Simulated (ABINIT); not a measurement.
# Quasiparticle gap of MgH2 (P4_2/mnm) in ABINIT, part 2 of 3

Aim: the G0W0 gap of MgH2 (P4_2/mnm) on PBE, step by step.

ABINIT 10.8.3; PBE and many-body steps on it, plane waves. Known limits of the many-body steps: not at the basis limit; coarse k mesh.

So far. Step 2 (Ground state): The gap is indirect, with the least direct gap 0.77 eV higher.

### 3. Bands along the symmetry lines

Level of this step: DFT, PBE, plane waves, norm-conserving pseudopotentials (ABINIT).

Levels along a band path, at the cheap level, show where the edges lie and whether the meshes to come will hold them.

run.abi

```
acell 3*1.0 Angstrom
rprim 
  4.516800000000 0.000000000000 0.000000000000
  0.000000000000 4.516800000000 0.000000000000
  0.000000000000 0.000000000000 3.020500000000
ntypat 2
znucl 12 1
natom 6
typat 1 1 2 2 2 2
xred 
  0.000000000000 0.000000000000 0.000000000000
  0.500000000000 0.500000000000 0.500000000000
  0.306000000000 0.306000000000 0.000000000000
  0.194000000000 0.806000000000 0.500000000000
  0.694000000000 0.694000000000 0.000000000000
  0.806000000000 0.194000000000 0.500000000000
pp_dirpath "pseudos"
pseudos "Mg.upf, H.upf"
ecut 38
iscf -2
irdden 1
kptopt 0
nkpt 75
kpt 
  0.00000000 0.00000000 0.00000000
  0.00000000 0.06250000 0.00000000
  0.00000000 0.12500000 0.00000000
  0.00000000 0.18750000 0.00000000
  0.00000000 0.25000000 0.00000000
  0.00000000 0.31250000 0.00000000
  0.00000000 0.37500000 0.00000000
  0.00000000 0.43750000 0.00000000
  0.00000000 0.50000000 0.00000000
  0.06250000 0.50000000 0.00000000
  0.12500000 0.50000000 0.00000000
  0.18750000 0.50000000 0.00000000
  0.25000000 0.50000000 0.00000000
  0.31250000 0.50000000 0.00000000
  0.37500000 0.50000000 0.00000000
  0.43750000 0.50000000 0.00000000
  0.50000000 0.50000000 0.00000000
  0.43750000 0.43750000 0.00000000
  0.37500000 0.37500000 0.00000000
  0.31250000 0.31250000 0.00000000
  0.25000000 0.25000000 0.00000000
  0.18750000 0.18750000 0.00000000
  0.12500000 0.12500000 0.00000000
  0.06250000 0.06250000 0.00000000
  0.00000000 0.00000000 0.00000000
  0.00000000 0.00000000 0.06250000
  0.00000000 0.00000000 0.12500000
  0.00000000 0.00000000 0.18750000
  0.00000000 0.00000000 0.25000000
  0.00000000 0.00000000 0.31250000
  0.00000000 0.00000000 0.37500000
  0.00000000 0.00000000 0.43750000
  0.00000000 0.00000000 0.50000000
  0.00000000 0.06250000 0.50000000
  0.00000000 0.12500000 0.50000000
  0.00000000 0.18750000 0.50000000
  0.00000000 0.25000000 0.50000000
  0.00000000 0.31250000 0.50000000
  0.00000000 0.37500000 0.50000000
  0.00000000 0.43750000 0.50000000
  0.00000000 0.50000000 0.50000000
  0.06250000 0.50000000 0.50000000
  0.12500000 0.50000000 0.50000000
  0.18750000 0.50000000 0.50000000
  0.25000000 0.50000000 0.50000000
  0.31250000 0.50000000 0.50000000
  0.37500000 0.50000000 0.50000000
  0.43750000 0.50000000 0.50000000
  0.50000000 0.50000000 0.50000000
  0.43750000 0.43750000 0.50000000
  0.37500000 0.37500000 0.50000000
  0.31250000 0.31250000 0.50000000
  0.25000000 0.25000000 0.50000000
  0.18750000 0.18750000 0.50000000
  0.12500000 0.12500000 0.50000000
  0.06250000 0.06250000 0.50000000
  0.00000000 0.00000000 0.50000000
  0.00000000 0.50000000 0.00000000
  0.00000000 0.50000000 0.06250000
  0.00000000 0.50000000 0.12500000
  0.00000000 0.50000000 0.18750000
  0.00000000 0.50000000 0.25000000
  0.00000000 0.50000000 0.31250000
  0.00000000 0.50000000 0.37500000
  0.00000000 0.50000000 0.43750000
  0.00000000 0.50000000 0.50000000
  0.50000000 0.50000000 0.00000000
  0.50000000 0.50000000 0.06250000
  0.50000000 0.50000000 0.12500000
  0.50000000 0.50000000 0.18750000
  0.50000000 0.50000000 0.25000000
  0.50000000 0.50000000 0.31250000
  0.50000000 0.50000000 0.37500000
  0.50000000 0.50000000 0.43750000
  0.50000000 0.50000000 0.50000000
istwfk *1
nband 19
nbdbuf 2
tolwfr 1e-08
nstep 40
prtwf 0
prtvol 0
indata_prefix "in"
outdata_prefix "out"
tmpdata_prefix "tmp"
```

Launch:

```console
$ OMP_NUM_THREADS=1 mpirun -n 8 abinit run.abi > log
```

Numbers of over 12 decimals in the logs are rounded to 6 here.

Log:

```text
.Version 10.8.3 of ABINIT. v10.8.2 released Aug 2026.

 Symmetries : space group P4_2/m n m (#136); Bravais tP (primitive tetrag.)
[... echo of the input left out ...]
== DATASET  1 ==================================================================
-   mpi_nproc: 8, omp_nthreads: 1 (-1 if OMP is not activated)

--- !DatasetInfo
iteration_state: {dtset: 1, }
dimensions: {natom: 6, nkpt: 75, mband: 19, nsppol: 1, nspinor: 1, nspden: 1, mpw: 4696, }
cutoff_energies: {ecut:  38.0, pawecutdg:  -1.0, }
electrons: {nelect:   2.40000000E+01, charge:   0.00000000E+00, occopt:   1.00000000E+00, tsmear:   1.00000000E-02, }

 Real(R)+Recip(G) space primitive vectors, cartesian coordinates (Bohr,Bohr^-1):
 R(1)=  8.5355150  0.0000000  0.0000000  G(1)=  0.1171575  0.0000000  0.0000000
 R(2)=  0.0000000  8.5355150  0.0000000  G(2)=  0.0000000  0.1171575  0.0000000
 R(3)=  0.0000000  0.0000000  5.7079178  G(3)=  0.0000000  0.0000000  0.1751952
 Unit cell volume ucvol=  4.1585044E+02 bohr^3
 Angles (23,13,12)=  9.00000000E+01  9.00000000E+01  9.00000000E+01 degrees

 getcut: wavevector=  0.0000  0.0000  0.0000  ngfft=  48  48  32
         ecut(hartree)=     38.000   => boxcut(ratio)=   2.02030

--- Pseudopotential description ------------------------------------------------
- Mg Generated using ONCVPSP code by D. R. Hamann
- 12.00000  10.00000  171031                  znucl, zion, pspdat
12 -101130 1 -1 1510                          pspcod,pspxc,lmax,lloc,mmax
     nproj     2     2
  pspatm : epsatm=    9.22893308
         --- l  ekb(1:nproj) -->
             0    2.250005   -0.808630
             1   -6.469357   -2.503313
 pspatm: atomic psp has been read  and splines computed

- H Generated using ONCVPSP code by D. R. Hamann
-  1.00000   1.00000  171031                  znucl, zion, pspdat
12 -101130 1 -1 1166                          pspcod,pspxc,lmax,lloc,mmax
     nproj     2     1
  pspatm : epsatm=    0.36186929
         --- l  ekb(1:nproj) -->
             0   -1.701123   -0.534484
             1   -0.503321
 pspatm: atomic psp has been read  and splines computed

--------------------------------------------------------------------------------

================================================================================
 prteigrs : about to open file out_EIG
 Non-SCF case, kpt    1 (  0.00000  0.00000  0.00000), residuals and eigenvalues=
  1.90E-09  1.82E-09  1.41E-09  5.53E-09  1.66E-09  4.14E-09  1.23E-09  4.50E-09
  5.70E-09  7.48E-10  3.52E-09  2.40E-09  3.38E-09  9.32E-09  3.34E-09  7.57E-09
[...]
-2.6905E+00 -2.6904E+00 -1.4698E+00 -1.4698E+00 -1.4690E+00 -1.4690E+00
 -1.4681E+00 -1.4680E+00 -2.1923E-01 -3.5928E-02 -3.5928E-02 -1.4231E-03
  1.9137E-01  2.0386E-01  3.5151E-01  3.5151E-01  4.1956E-01  4.2899E-01
  4.6543E-01
 Non-SCF case, kpt    2 (  0.00000  0.06250  0.00000), residuals and eigenvalues=
[...]
Non-SCF case, kpt   74 (  0.50000  0.50000  0.43750), residuals and eigenvalues=
[...]
5.3403E-01
 Non-SCF case, kpt   75 (  0.50000  0.50000  0.50000), residuals and eigenvalues=
[...]
-1.4689E+00 -1.4689E+00 -5.3121E-02 -5.3121E-02 -1.7354E-02 -1.7354E-02
  1.5791E-01  1.5791E-01  1.7039E-01  1.7039E-01  4.9203E-01  4.9203E-01
  5.4006E-01

--- !ResultsGS
iteration_state: {dtset: 1, }
comment   : Summary of ground state results
lattice_vectors:
- [  8.5355150,   0.0000000,   0.0000000, ]
- [  0.0000000,   8.5355150,   0.0000000, ]
- [  0.0000000,   0.0000000,   5.7079178, ]
lattice_lengths: [   8.53551,    8.53551,    5.70792, ]
lattice_angles: [ 90.000,  90.000,  90.000, ] # degrees, (23, 13, 12)
lattice_volume:   4.1585044E+02
convergence: {deltae:  0.000E+00, res2:  0.000E+00, residm:  9.977E-09, diffor:  0.000E+00, }
etotal    :  -1.21164268E+02
entropy   :   0.00000000E+00
fermie    :   1.47601763E-02
cartesian_stress_tensor: null
pressure_GPa: null
xred      :
- [  0.0000E+00,   0.0000E+00,   0.0000E+00, Mg]
- [  5.0000E-01,   5.0000E-01,   5.0000E-01, Mg]
- [  3.0600E-01,   3.0600E-01,   0.0000E+00,  H]
- [  1.9400E-01,   8.0600E-01,   5.0000E-01,  H]
- [  6.9400E-01,   6.9400E-01,   0.0000E+00,  H]
- [  8.0600E-01,   1.9400E-01,   5.0000E-01,  H]
cartesian_forces: null
force_length_stats: {min: null, max: null, mean: null, }

 Integrated electronic density in atomic spheres:
 ------------------------------------------------
 Atom  Sphere_radius  Integrated_density
[...]
================================================================================

 ----iterations are completed or convergence reached----

 Mean square residual over all n,k,spin=   38.705E-10; max=  99.769E-10
 reduced coordinates (array xred) for    6 atoms
[...]
cartesian coordinates (angstrom) at end:
    1      0.000000     0.000000     0.000000
    2      2.258400     2.258400     1.510250
    3      1.382141     1.382141     0.000000
    4      0.876259     3.640541     1.510250
    5      3.134659     3.134659     0.000000
    6      3.640541     0.876259     1.510250
 length scales=  1.889726125908  1.889726125908  1.889726125908 bohr
              =  1.000000000000  1.000000000000  1.000000000000 angstroms
 prteigrs : about to open file out_EIG
 Eigenvalues (hartree) for nkpt=  75  k points:
 kpt#   1, nband= 19, wtk=  1.00000, kpt=  0.0000  0.0000  0.0000 (reduced coord)
[...]
kpt#   2, nband= 19, wtk=  1.00000, kpt=  0.0000  0.0625  0.0000 (reduced coord)
[...]
kpt#   3, nband= 19, wtk=  1.00000, kpt=  0.0000  0.1250  0.0000 (reduced coord)
[...]
kpt#  74, nband= 19, wtk=  1.00000, kpt=  0.5000  0.5000  0.4375 (reduced coord)
[...]
0.48732    0.48732    0.53403
 kpt#  75, nband= 19, wtk=  1.00000, kpt=  0.5000  0.5000  0.5000 (reduced coord)
  -2.69036   -2.69036   -1.46959   -1.46959   -1.46930   -1.46930   -1.46891   -1.46891
  -0.05312   -0.05312   -0.01735   -0.01735    0.15791    0.15791    0.17039    0.17039
   0.49203    0.49203    0.54006

== END DATASET(S) ==============================================================
================================================================================

 -outvars: echo values of variables after computation  --------
            nband          19
             nkpt          75
          spgroup         136
 [... the other variables as echoed above ...]

 Calculation completed.
```

Run time: 19 s. Hardware: 8 MPI ranks of Arm Neoverse N1, shared host; peak memory 0.57 GiB.

Numbers from this step:

```yaml
gap: 3.756 eV
k_of_the_valence_top: 0, 0.25, 0
k_of_the_conduction_bottom: 0.375, 0.375, 0.5
least_direct_gap: 4.523 eV
```

The gap is 3.756 eV, −0.139 eV from the run before at this level.

The electronic bands at the labelled points (eV, zero at the top of the highest filled band):

| point | band 9 | band 10 | band 11 | band 12 | band 13 | band 14 | band 15 | band 16 |
| --- | --- | --- | --- | --- | --- | --- | --- | --- |
| Γ | -6.37 | -1.38 | -1.38 | -0.44 | 4.81 | 5.15 | 9.16 | 9.16 |
| halfway | -5.96 | -2.94 | -1.11 | 0.00 | 4.80 | 6.52 | 7.18 | 10.09 |
| X | -4.76 | -4.76 | -0.45 | -0.45 | 5.38 | 5.38 | 10.13 | 10.13 |
| halfway | -4.40 | -4.40 | -1.46 | -1.46 | 6.82 | 6.82 | 10.29 | 10.29 |
| M | -3.71 | -3.71 | -2.65 | -2.65 | 9.11 | 9.11 | 9.16 | 9.16 |
| halfway | -5.55 | -2.94 | -2.11 | -0.32 | 5.76 | 6.86 | 8.16 | 10.09 |
| Γ | -6.37 | -1.38 | -1.38 | -0.44 | 4.81 | 5.15 | 9.16 | 9.16 |
| halfway | -5.45 | -0.80 | -0.80 | -0.66 | 5.18 | 5.83 | 7.65 | 9.03 |
| Z | -2.96 | -2.96 | -0.02 | -0.02 | 6.29 | 6.29 | 6.86 | 6.86 |
| halfway | -2.68 | -2.68 | -0.42 | -0.42 | 5.37 | 5.37 | 7.34 | 7.34 |
| R | -2.23 | -2.23 | -1.01 | -1.01 | 5.20 | 5.20 | 6.87 | 6.87 |
| halfway | -2.06 | -2.06 | -0.93 | -0.93 | 4.28 | 4.28 | 5.41 | 5.41 |
| A | -1.85 | -1.85 | -0.87 | -0.87 | 3.90 | 3.90 | 4.23 | 4.23 |
| halfway | -2.47 | -2.39 | -0.70 | -0.49 | 4.18 | 5.07 | 6.00 | 6.68 |
| Z | -2.96 | -2.96 | -0.02 | -0.02 | 6.29 | 6.29 | 6.86 | 6.86 |
| jump to X | -4.76 | -4.76 | -0.45 | -0.45 | 5.38 | 5.38 | 10.13 | 10.13 |
| halfway | -3.91 | -3.91 | -0.26 | -0.26 | 5.88 | 5.88 | 7.33 | 7.33 |
| R | -2.23 | -2.23 | -1.01 | -1.01 | 5.20 | 5.20 | 6.87 | 6.87 |
| jump to M | -3.71 | -3.71 | -2.65 | -2.65 | 9.11 | 9.11 | 9.16 | 9.16 |
| halfway | -2.95 | -2.95 | -1.95 | -1.95 | 6.46 | 6.46 | 6.82 | 6.82 |
| A | -1.85 | -1.85 | -0.87 | -0.87 | 3.90 | 3.90 | 4.23 | 4.23 |

The electronic bands as a text plot (rows in eV, shown from -8.0 to 7.9 only):

```
    7.5 |           ++       +++   ++          +++   +++    +
    6.9 |  +    +     +        ++++  ++       +++++     ++   +
    6.2 |  ++  +     + +      +  +     +      + +++  +       +
    5.5 | +  ++       +++  +++ ++ +++   +    + + + ++ ++      +
    4.9 |+++++          ++++ ++      +++ +   ++++       ++     +
    4.2 |                               +++++ +                 +
    3.6 |                                 ++++
    2.9 |
    2.2 |
    1.6 |
    0.9 |
    0.3 |  *           **        *               **
   -0.4 |** ***       *  ******** ***        ***** *****
   -1.1 |****  *     *   ******      *********          **     **
   -1.7 |**     *   *  **      *         ****                ** *
   -2.4 |        ********       *  ******    ***        ***** **
   -3.0 |  *         **          **             ***    *    **
   -3.7 |   *    ****           *                    **   **
   -4.4 |    * **  **          *                    *
   -5.0 |    **      *        *                    *
   -5.7 |  **         **    **
   -6.3 |**             ****
   -7.0 |
   -7.7 |
         Γ   X    M      Γ       Z    R    A     Z|X    R|M     A
```

### 4. Empty states on the mesh, 4×4×4 mesh, 105 bands

The sums over transitions need many empty states on a uniform mesh; this step solves for them.

run.abi

```
acell 3*1.0 Angstrom
rprim 
  4.516800000000 0.000000000000 0.000000000000
  0.000000000000 4.516800000000 0.000000000000
  0.000000000000 0.000000000000 3.020500000000
ntypat 2
znucl 12 1
natom 6
typat 1 1 2 2 2 2
xred 
  0.000000000000 0.000000000000 0.000000000000
  0.500000000000 0.500000000000 0.500000000000
  0.306000000000 0.306000000000 0.000000000000
  0.194000000000 0.806000000000 0.500000000000
  0.694000000000 0.694000000000 0.000000000000
  0.806000000000 0.194000000000 0.500000000000
pp_dirpath "pseudos"
pseudos "Mg.upf, H.upf"
ecut 38
ngkpt 4 4 4
nshiftk 1
shiftk 0 0 0
kptopt 1
chksymbreak 0
iscf -2
irdden 1
istwfk *1
nband 105
nbdbuf 8
tolwfr 1e-09
nstep 60
prtvol 0
indata_prefix "in"
outdata_prefix "out"
tmpdata_prefix "tmp"
```

Log:

```text
.Version 10.8.3 of ABINIT. v10.8.2 released Aug 2026.

 Symmetries : space group P4_2/m n m (#136); Bravais tP (primitive tetrag.)
[... echo of the input left out ...]
== DATASET  1 ==================================================================
-   mpi_nproc: 8, omp_nthreads: 1 (-1 if OMP is not activated)

--- !DatasetInfo
iteration_state: {dtset: 1, }
dimensions: {natom: 6, nkpt: 18, mband: 105, nsppol: 1, nspinor: 1, nspden: 1, mpw: 4696, }
cutoff_energies: {ecut:  38.0, pawecutdg:  -1.0, }
electrons: {nelect:   2.40000000E+01, charge:   0.00000000E+00, occopt:   1.00000000E+00, tsmear:   1.00000000E-02, }

 Real(R)+Recip(G) space primitive vectors, cartesian coordinates (Bohr,Bohr^-1):
 R(1)=  8.5355150  0.0000000  0.0000000  G(1)=  0.1171575  0.0000000  0.0000000
 R(2)=  0.0000000  8.5355150  0.0000000  G(2)=  0.0000000  0.1171575  0.0000000
 R(3)=  0.0000000  0.0000000  5.7079178  G(3)=  0.0000000  0.0000000  0.1751952
 Unit cell volume ucvol=  4.1585044E+02 bohr^3
 Angles (23,13,12)=  9.00000000E+01  9.00000000E+01  9.00000000E+01 degrees

 getcut: wavevector=  0.0000  0.0000  0.0000  ngfft=  48  48  32
         ecut(hartree)=     38.000   => boxcut(ratio)=   2.02030

--- Pseudopotential description ------------------------------------------------
- Mg Generated using ONCVPSP code by D. R. Hamann
- 12.00000  10.00000  171031                  znucl, zion, pspdat
12 -101130 1 -1 1510                          pspcod,pspxc,lmax,lloc,mmax
     nproj     2     2
  pspatm : epsatm=    9.22893308
         --- l  ekb(1:nproj) -->
             0    2.250005   -0.808630
             1   -6.469357   -2.503313
 pspatm: atomic psp has been read  and splines computed

- H Generated using ONCVPSP code by D. R. Hamann
-  1.00000   1.00000  171031                  znucl, zion, pspdat
12 -101130 1 -1 1166                          pspcod,pspxc,lmax,lloc,mmax
     nproj     2     1
  pspatm : epsatm=    0.36186929
         --- l  ekb(1:nproj) -->
             0   -1.701123   -0.534484
             1   -0.503321
 pspatm: atomic psp has been read  and splines computed

--------------------------------------------------------------------------------

================================================================================
 prteigrs : about to open file out_EIG
 Non-SCF case, kpt    1 (  0.00000  0.00000  0.00000), residuals and eigenvalues=
  4.99E-10  5.81E-10  1.77E-10  1.39E-10  1.16E-10  2.03E-10  2.36E-10  2.11E-10
  2.23E-10  2.96E-11  3.55E-10  7.09E-10  2.44E-10  6.49E-10  3.41E-11  4.62E-10
  4.46E-10  7.89E-10  2.33E-10  3.80E-11  3.72E-10  9.65E-10  3.03E-10  5.63E-10
[...]
1.85E-05
 -2.6905E+00 -2.6904E+00 -1.4698E+00 -1.4698E+00 -1.4690E+00 -1.4690E+00
 -1.4681E+00 -1.4680E+00 -2.1923E-01 -3.5928E-02 -3.5928E-02 -1.4231E-03
  1.9137E-01  2.0386E-01  3.5151E-01  3.5151E-01  4.1956E-01  4.2899E-01
[...]
2.4617E+00  2.4617E+00  2.4799E+00  2.4933E+00  2.5003E+00  2.5037E+00
  2.5037E+00  2.5094E+00  2.5094E+00  2.5962E+00  2.5962E+00  2.6068E+00
[...]
prteigrs : prtvol=0 or 1, do not print more k-points.

--- !ResultsGS
iteration_state: {dtset: 1, }
comment   : Summary of ground state results
lattice_vectors:
- [  8.5355150,   0.0000000,   0.0000000, ]
- [  0.0000000,   8.5355150,   0.0000000, ]
- [  0.0000000,   0.0000000,   5.7079178, ]
lattice_lengths: [   8.53551,    8.53551,    5.70792, ]
lattice_angles: [ 90.000,  90.000,  90.000, ] # degrees, (23, 13, 12)
lattice_volume:   4.1585044E+02
convergence: {deltae:  0.000E+00, res2:  0.000E+00, residm:  9.956E-10, diffor:  0.000E+00, }
etotal    :  -1.21164268E+02
entropy   :   0.00000000E+00
fermie    :   1.47601763E-02
cartesian_stress_tensor: null
pressure_GPa: null
xred      :
- [  0.0000E+00,   0.0000E+00,   0.0000E+00, Mg]
- [  5.0000E-01,   5.0000E-01,   5.0000E-01, Mg]
- [  3.0600E-01,   3.0600E-01,   0.0000E+00,  H]
- [  1.9400E-01,   8.0600E-01,   5.0000E-01,  H]
- [  6.9400E-01,   6.9400E-01,   0.0000E+00,  H]
- [  8.0600E-01,   1.9400E-01,   5.0000E-01,  H]
cartesian_forces: null
force_length_stats: {min: null, max: null, mean: null, }

 Integrated electronic density in atomic spheres:
 ------------------------------------------------
 Atom  Sphere_radius  Integrated_density
[...]
================================================================================

 ----iterations are completed or convergence reached----

 Mean square residual over all n,k,spin=   35.359E-11; max=  99.564E-11
 reduced coordinates (array xred) for    6 atoms
[...]
0.694000000000      0.694000000000      0.000000000000
       0.806000000000      0.194000000000      0.500000000000

 cartesian coordinates (angstrom) at end:
    1      0.000000     0.000000     0.000000
    2      2.258400     2.258400     1.510250
    3      1.382141     1.382141     0.000000
    4      0.876259     3.640541     1.510250
    5      3.134659     3.134659     0.000000
    6      3.640541     0.876259     1.510250
 length scales=  1.889726125908  1.889726125908  1.889726125908 bohr
              =  1.000000000000  1.000000000000  1.000000000000 angstroms
 prteigrs : about to open file out_EIG
 Eigenvalues (hartree) for nkpt=  18  k points:
 kpt#   1, nband=105, wtk=  0.01563, kpt=  0.0000  0.0000  0.0000 (reduced coord)
[...]
2.37187    2.43689    2.46175    2.46175    2.47988    2.49335    2.50026    2.50371
   2.50371    2.50938    2.50938    2.59618    2.59622    2.60682    2.61692    2.61997
   2.63346
 prteigrs : prtvol=0 or 1, do not print more k-points.

== END DATASET(S) ==============================================================
================================================================================

 -outvars: echo values of variables after computation  --------
            nband         105
             nkpt          18
          spgroup         136
 [... the other variables as echoed above ...]

 Calculation completed.
```

Elapsed: 61 s, on 8 MPI ranks; peak memory 0.63 GiB; 8.1 min of CPU time.

Numbers from this step:

```yaml
gap: 3.895 eV
k_of_the_valence_top: 0.25, 0, 0
k_of_the_conduction_bottom: 0.5, 0.5, 0.5
least_direct_gap: 4.666 eV
k_points_computed: 18
lowest_point_of_the_top_converged_band_above_the_valence_top: 62.7255 eV
```

On this mesh the gap is 3.895 eV.

[end of part 2 of 3]

[Paths, hosts, dates, memory and timing lines, banners, echoed tables and standing remarks are left out of the program output.]

[Logs are printed without paths, hosts, clocks, repeated set-up lines and the standing remarks that a program may print on its own settings, such as how far it seeks lower states.]

[Runs of the session that timed out or met a known fault of the program may be left out.]

[Hosts, paths, dates, database ids (printed as entryN), source tags and the programs' standing remarks are cut or masked in the printed files.]

[G0W0 gaps are taken among the corrected bands and points alone; a level outside them can change the order at an edge.]

[Where the unnamed code stands beside ABINIT at settings called matched, ABINIT's density can come from a denser mesh and the files from another edition; pairs whose starting gaps differed by over 0.03 eV were left out, so agreement reads better than it is.]
